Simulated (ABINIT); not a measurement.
**A GW run on SiC (F-43m) in ABINIT, with inputs changed**

A base run on SiC (F-43m), then changed inputs.

Program: ABINIT 10.8.3. Level of theory: PBE and many-body steps on it, plane waves. Results are calculated unless marked as measured.

Most raw output is cut from this account.

## Step 1: Starting point

It takes space group F-43m (No. 216, cubic). The conventional cell has a = 4.358 Å, b = 4.358 Å, c = 4.358 Å, α = 90.00°, β = 90.00°, γ = 90.00°. Nearest to Si lie 4 C at 1.89 Å. Nearest to C lie 4 Si at 1.89 Å. Farther neighbours are not listed.

The cell and positions come from the Crystallography Open Database and are kept as given unless a step says otherwise.

## Step 2: Screening, 6×6×6 mesh, 90 bands, screening to 228.6 eV

This step: ABINIT 10.8.3; RPA screening on PBE, plane waves, norm-conserving pseudopotentials.

The RPA dielectric matrix is built and inverted for each q.

run.abi

```
acell 3*1.0 Angstrom
rprim 
  -0.000000000000 2.179000000000 2.179000000000
  2.179000000000 -0.000000000000 2.179000000000
  2.179000000000 2.179000000000 -0.000000000000
ntypat 2
znucl 14 6
natom 2
typat 1 2
xred 
  0.000000000000 0.000000000000 0.000000000000
  0.250000000000 0.250000000000 0.250000000000
pp_dirpath "pseudos"
pseudos "Si.upf, C.upf"
ecut 37
ngkpt 6 6 6
nshiftk 1
shiftk 0 0 0
kptopt 1
chksymbreak 0
istwfk *1
occopt 1
irdwfk 1
optdriver 3
nband 90
ecuteps 8.4
inclvkb 2
awtr 1
symchi 1
indata_prefix "in"
outdata_prefix "out"
tmpdata_prefix "tmp"
```

Launch:

```sh
> OMP_NUM_THREADS=1 mpirun -n 8 abinit run.abi > log
```

The job ended after 53 s (8 MPI ranks of Arm Neoverse N1, shared host; peak memory 1.1 GiB).

Numbers from this step:

- ε∞ with local fields, on this mesh, along the program's q direction: 7.082
- the same without local fields: 7.743
- plasma frequency: 23.09 eV
- plane waves in the screening matrix: 169

Local fields lower ε∞ by 9 %.

## Step 3: Base

The self-energy is evaluated for the states that the input lists, and the levels follow from it, in one-shot runs by the linearised quasiparticle equation.

This step: G0W0 on PBE, plane waves, norm-conserving pseudopotentials.

Edit run.abi of step 2 so:

```diff
@@ -23,8 +23,17 @@
 irdwfk 1
-optdriver 3
+optdriver 4
 nband 90
+gwcalctyp 0
+ecutsigx 37
+symsigma 1
+nkptgw 2
+kptgw 
+  0.0000000000 0.0000000000 0.0000000000
+  0.5000000000 0.5000000000 0.0000000000
+bdgw 
+  2 8
+  3 6
 ecuteps 8.4
-inclvkb 2
-awtr 1
-symchi 1
+irdscr 1
+ppmodel 1
 indata_prefix "in"
```

Elapsed: 11 s, on 8 MPI ranks; peak memory 1.1 GiB; 87 s of CPU time.

Numbers from this step:

```yaml
g0w0_gap_on_the_points_computed: 2.077 eV
starting_gap_on_the_mesh: 1.361 eV
k_of_the_valence_top: 0, 0, 0
k_of_the_conduction_bottom: 0.5, 0.5, 0
z_at_the_valence_top: 0.792
z_at_the_conduction_bottom: 0.82
least_direct_g0w0_gap_on_the_computed_points: 5.582 eV
```

The gap on the mesh goes from 1.36 eV to 2.08 eV, a correction of +0.72 eV.

## Step 4: Coulomb singularity

Edit run.abi of step 3 so:

```diff
@@ -38,2 +38,3 @@
 ppmodel 1
+gw_icutcoul 0
 indata_prefix "in"
```

The job ended after 10 s (8 MPI ranks; peak memory 1.1 GiB).

This step gave:

```
G0W0 gap on the points computed              : 1.982 eV
starting gap on the mesh                     : 1.361 eV
k of the valence top                         : 0, 0, 0
k of the conduction bottom                   : 0.5, 0.5, 0
Z at the valence top                         : 0.797
Z at the conduction bottom                   : 0.821
least direct G0W0 gap on the computed points : 5.522 eV
```

Against G0W0 in ABINIT (6×6×6 mesh, 90 bands, screening to 228.6 eV, Godby-Needs plasmon pole), the gap moves by −0.095 eV.

## Step 5: The runs together

Times are wall times on 8 MPI ranks of Arm Neoverse N1, shared host, good to a factor of about two. A run's time includes the screening step that it read.

```tsv
run	mesh	bands	screening cutoff (eV)	DFT gap (eV)	gap on the mesh (eV)	direct (eV)	ε∞ used	time
base	6×6×6	90	228.6	1.361	2.077	5.582	7.08	64 s
Coulomb singularity	6×6×6	90	228.6	1.361	1.982	5.522	7.08	63 s
```

## Step 6: Outcome

```
base                : 2.077 eV
Coulomb singularity : 1.982 eV
known limits        : not at the basis limit
```

In words: Coulomb singularity: −0.095 eV against base (keys changed: gw_icutcoul). Bands and cutoff are finite, so the gap is not at the basis limit. The miss can reach some tenths of an eV and take either sign; the mesh is an error of its own. In the G0W0 runs levels were corrected at 2 k points alone, so a gap called «on the mesh» is the least over those, and an edge elsewhere would be missed.

[Paths, hosts, dates, memory and timing lines, banners, echoed tables and standing remarks are left out of the program output.]

[Logs are printed without paths, hosts, clocks, repeated set-up lines and the standing remarks that a program may print on its own settings, such as how far it seeks lower states.]

[Runs of the session that timed out or met a known fault of the program may be left out.]

[Hosts, paths, dates, database ids (printed as entryN), source tags and the programs' standing remarks are cut or masked in the printed files.]

[G0W0 gaps are taken among the corrected bands and points alone; a level outside them can change the order at an edge.]

[Where the unnamed code stands beside ABINIT at settings called matched, ABINIT's density can come from a denser mesh and the files from another edition; pairs whose starting gaps differed by over 0.03 eV were left out, so agreement reads better than it is.]
